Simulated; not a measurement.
Records of electronic-structure calculations.

```json
{"subject": "Which settings matter for the resistivity of NiTe2 (P-3m1)", "lattice_ang": [[3.836, 0.0, 0.0], [-1.918, 3.3221, -0.0], [0.0, -0.0, 5.1332]], "atoms": [["Ni", 0.0, 0.0, 0.0], ["Te", 0.3333, 0.6667, 0.2515], ["Te", 0.6667, 0.3333, 0.7485]], "method": "DFT PBEsol, scalar-relativistic, plane waves, PAW", "program": "unnamed code", "settings_of_one_run": "cutoff 420 eV, 9×9×6 k-mesh, Methfessel-Paxton occupations, smearing width 0.2 eV, 12×12×8 scattering mesh, 3×3×2 q-mesh", "cost": "17 runs, 44 min in all on 8 threads of Arm Neoverse V2, shared host (the runs of this entry)", "notes": "This run has no spin polarisation, although Ni can carry a moment. The program’s warnings: phonon interpolation lacks quadrupole term. The resistivity is not converged: the component that moves most changes by 32 % between the two finest meshes at 300 K. The Sommerfeld coefficient follows from γ = (π²/3) k_B² N(E_F)(1 + λ) with both spins counted, 5.48 with the factor and 3.79 without (mJ/(mol K²), run with k mesh 9×9×6). In the run quoted no mode is imaginary at the wavevectors of the 3×3×2 mesh; another run of the session found or stopped at an imaginary mode. Only scattering by harmonic phonons counts; impurities, grain boundaries and thermal expansion are left out.", "results": {"run": "PBEsol, q 3×3×2, k 9×9×6, scattering 12×12×8 (k mesh 9×9×6)", "coupling_constant_lambda": "0.446", "log_mean_phonon_energy_omega_log": "11.4 meV", "states_at_the_fermi_level": "0.804 states/eV/spin/cell", "resistivity_at_300_k": "17.8, 17.8, 17.5 μΩ cm (xx, yy, zz)", "drude_plasma_energy": "5.41, 5.41, 5.51 eV (xx, yy, zz)", "resistivity_times_mean_free_path": "12.6, 12.6, 11.4 × 10⁻¹⁶ Ω m² (xx, yy, zz)", "hall_coefficient_at_300_k": "-3.0, -3.0, -0.36 (field along x, y, z) × 10⁻¹¹ m³/C", "change_between_its_two_finest_scattering_meshes": "λ 18 %, resistivity at 300 K 32 %", "time_of_that_run": "5.7 min"}}
```

[Logs are printed without paths, hosts, clocks, repeated set-up lines and the standing remarks that a program may print on its own settings, such as how far it seeks lower states.]

[Hosts, paths, dates, database ids (printed as entryN), source tags and the programs' standing remarks are cut or masked in the printed files.]
